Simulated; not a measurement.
# What AlAu (Pm-3m) distorts into, part 3 of 3

Aim: this structure of AlAu (Pm-3m) is to be tested for unstable modes, and one is followed downhill.

DFT PBEsol, scalar-relativistic, plane waves, PAW; PAW set soft_1.

So far. Step 5 (Energy along the mode, all amplitudes (two of the runs …): The lowest of the steps tried is at 0.14 Å, 4.60 meV/atom below the parent; the bottom of the well need not coincide with a step. Step 7 (The new phase in its own primitive cell): The largest force component left is 0.096 meV/Å and the pressure is -0.002 GPa, within the tolerances set. The cell now holds 15.96 Å³/atom. The relaxed cell has a, b, c = 4.680, 2.969, 4.596 Å (conventional setting).

### Step 8. Modes of the new phase, k-mesh 10×14×10

A relaxed structure may still be a saddle point, so its zone-centre modes are computed. No field response is asked, since the mesh shows no gap.

input.yaml

```yaml
crystal:
  lattice:
    - [4.6795279417, 0.0, 0.0]
    - [0.0, 2.9686298612, 0.0]
    - [0.0, 0.0, 4.595594516]
  atoms:
    - { symbol: Al, position: [0.75, 0.0, 0.7986651996] }
    - { symbol: Al, position: [0.25, 0.0, 0.2013348004] }
    - { symbol: Au, position: [0.25, 0.5, 0.6998470852] }
    - { symbol: Au, position: [0.75, 0.5, 0.3001529148] }
kpoints:
  mp_grid: { grid: [10, 14, 10] }
hamiltonian:
  xc: pbesol
  pseudopotentials: { kind: paw, paw: { folder: soft_1 }, xc_functional: pbe }
scf:
  occupations: { method: methfessel_paxton, width: 0.2 }
output:
  eigenvalues: true
phonons:
  method: dfpt
```

Launch:

```console
dft run input.yaml --threads 4 --pin off --max-ram 10240MiB --backend cpu --events-out ev --progress --plain --runs-dir out
```

Numbers of over 12 decimals in the logs are rounded to 6 here.

Output:

```text
zone centre: on kpoints.mp_grid the ground state, and the responses unless they are solved on pairs of k-points, stand on 288 of the mesh's 1400 k-points, reduced under 4 symmetry operations, with k and −k counted as one. Each operation leaves every solved displacement unchanged or reverses it
[...]
Crystal: 4 atoms, lattice volume = 63.841 Å³
Basis set: ecut = 420 eV, 1241 PW (Γ), exchange–correlation on 64×40×64 points (8 copies of the dense FFT grid, shifted against one another)
Bands: 27, of which v1, the nominal top of the filled ones, is band 22 counted from 1 (21 counted from 0)
Symmetry: 8 space group operations
k-points: 288 of 1400 (irreducible under 4 space group operations, time reversal used)
[...]
SCF iter   1: F=—  HF=-27071.020424 eV  |F-HF|=—  |Δ(HF+E_count)|=         —  Δρ=1.16e-1  dr2=1.25e1  ethr=3.10e-3  ⟨swp⟩=4.9  Hψ=29135  notcnv=0
[...]
SCF iter  11: F=-27068.012872 eV  HF=-27068.012872 eV  |F-HF|=1.09e-11  |Δ(HF+E_count)|=  3.64e-12  S|Δr|=    0.00e0  Δρ=3.10e-8  dr2=6.58e-13  ethr=1.00e-12  ⟨swp⟩=7.4  Hψ=34624  notcnv=0
[...]
SCF 1 converged in 11 iterations: F = -27068.012872 eV  dr2 = 6.58e-13
[...]
DFPT response loops at Γ: preconditioner auto → Kerker (q_TF=auto, 2.564 Å⁻¹) (partly filled bands, converged f_vac=0.000); β = 1.00, the filter's whole step (`scf.mixing.beta` (0.50) is not read by the response loops under this deck's `scf.mixing.preconditioner`; to damp them name `kerker` or `kerker_dos`, under which they read `scf.mixing.beta`, and type it under 1.00, their step now; both keys bind the ground state too); Broyden in place of MSR1
SCF converged after 11 iterations
[...]
Free energy (F): -27068.012872 eV
[...]
Internal energy: -27068.013376 eV  (E = F + TS)
E sigma→0 (E₀):  -27068.012998 eV
Entropy (-TS):   0.000505 eV (0.126 meV/atom)
Fermi energy:    16.055068 eV
[...]
--- Band table (eV; the first three rows and the last of 288) ---
  k-point 0: bands = [... 18 lower, 11.5574, 11.8974, 12.5607, 13.8243, 16.1970, 18.3789, 18.7238, 20.8924, ... 1 higher]
  k-point 1: bands = [... 18 lower, 11.5072, 12.0159, 12.3528, 14.3355, 16.4379, 17.9838, 18.4720, 21.0086, ... 1 higher]
  k-point 2: bands = [... 18 lower, 11.3579, 11.4799, 12.9953, 14.7849, 17.0349, 17.5485, 17.8642, 21.3504, ... 1 higher]
  k-point 287: bands = [... 18 lower, 12.7235, 12.7235, 12.8717, 12.8717, 15.3462, 15.3462, 16.9579, 16.9579, ... 1 higher]
--- Phonons (Γ-DFPT): 6 representative perturbations + reference, on 288 of 1400 k-points (Σ response iterations 20) ---
  k mesh reduced under 4 symmetry operations, with k and −k counted as one. Each operation leaves every solved displacement unchanged or reverses it
  ASR residual: 5.714e-5 → 0.000e0 eV/Å²; symmetrization residual: 8.580e-6 eV/Å²
  ASR residual per site (eV/Å²): 1.48e-5 1.48e-5 5.71e-5 5.71e-5
  Γ frequencies (cm⁻¹): -26.24 0.00 0.00 0.00 67.62 69.37 129.50 133.33 144.78 203.80 225.80 266.08
  non-analytic LO–TO correction: not included (Born effective charges unavailable; polar crystals: no LO–TO splitting at Γ)
```

Run time: 39 s. Hardware: 4 threads of Intel Xeon 6975P-C (Granite Rapids), shared host; peak memory 1.5 GiB; 2.3 min of CPU time.

This step gave:

```yaml
sum_rule_residual_before_enforcement: 5.71e-5 eV/Å²
point_group: mmm
highest_optical_mode_at_the_zone_centre_no_lo_to_term: 266.1 cm⁻¹
lowest_optical_zone_centre_mode: -26.24 cm⁻¹
```

Patterns of degenerate modes are one choice out of their space. The modes at Γ (shares of kinetic energy by element, %) (negative means imaginary):

```
mode  frequency (cm⁻¹)  symmetry  Al %  Au %
   1             -26.2       B3g     1    99
   2               0.0  acoustic    12    88
   3               0.0  acoustic    12    88
   4               0.0  acoustic    12    88
   5              67.6        Ag     7    93
   6              69.4       B2g    10    90
   7             129.5       B3u    88    12
   8             133.3       B2u    88    12
   9             144.8       B3g    99     1
  10             203.8       B1u    88    12
  11             225.8       B2g    90    10
  12             266.1        Ag    93     7
```

Displacements in mode 1 (-26.2 cm⁻¹), the largest set to 1:
```
Al1  0.00 -0.33  0.00
Al2  0.00  0.33  0.00
Au3  0.00  1.00  0.00
Au4  0.00 -1.00  0.00
```

Displacements in mode 6 (69.4 cm⁻¹), the largest set to 1:
```
Al1  0.90  0.00  0.00
Al2 -0.90  0.00  0.00
Au3  1.00  0.00  0.00
Au4 -1.00  0.00  0.00
```

Before it was imposed, the acoustic sum rule was missed by 5.7e-5 eV/Å². Small misses are needed for a sound result but don't prove that mesh and cutoff are converged. The lowest optical mode is imaginary, 26.2i cm⁻¹, so the energy falls along it.

### Step 9. Outcome

| Property | Result |
| --- | --- |
| unstable mode of the parent | q = (0, -0.5, -0.5), 42i cm⁻¹ |
| depth at the lowest point sampled | 4.60 meV/atom |
| largest atomic shift at that point | 0.14 Å |
| space group reached (within 0.01 Å) | Pmma |
| energy gained over the parent (first relaxation, on the mesh of the frozen mode) | 22.7 meV/atom |
| volume per atom, phase reached | 16.0 Å³ |
| lowest optical zone-centre mode, phase reached | -26.2 cm⁻¹ |
| highest optical mode at the zone centre (no LO-TO term), phase reached | 266 cm⁻¹ |

In words: Along this mode the structure falls into Pmma, 22.7 meV/atom below the parent. At the parent's cell the well is 4.599 meV/atom deep on the steps tried, with its lowest point at a shift of 0.14 Å. Relaxing atoms and cell changes the gain by +18.13 meV/atom against the lowest step (energies at zero smearing). Most of the total comes from this relaxation. The new phase still has an imaginary mode at the zone centre of its cell, so it is a saddle point on the way to a lower structure. Of the 4 patterns followed to their end from this parent, this one ends 2.26 meV/atom above the lowest, P4/nmm. Each path keeps the symmetry of its pattern, so a lower phase may lie along a pattern not tried. With no gap, or one that is small against the smearing, the frequencies hang on the k mesh and the smearing, most of all near Kohn anomalies. Spin-orbit coupling is left out, which can matter for the heavy elements here. The PAW files were made for PBE and serve the other functionals too.

[Logs are printed without paths, hosts, clocks, repeated set-up lines and the standing remarks that a program may print on its own settings, such as how far it seeks lower states.]

[Hosts, paths, dates, database ids (printed as entryN), source tags and the programs' standing remarks are cut or masked in the printed files.]
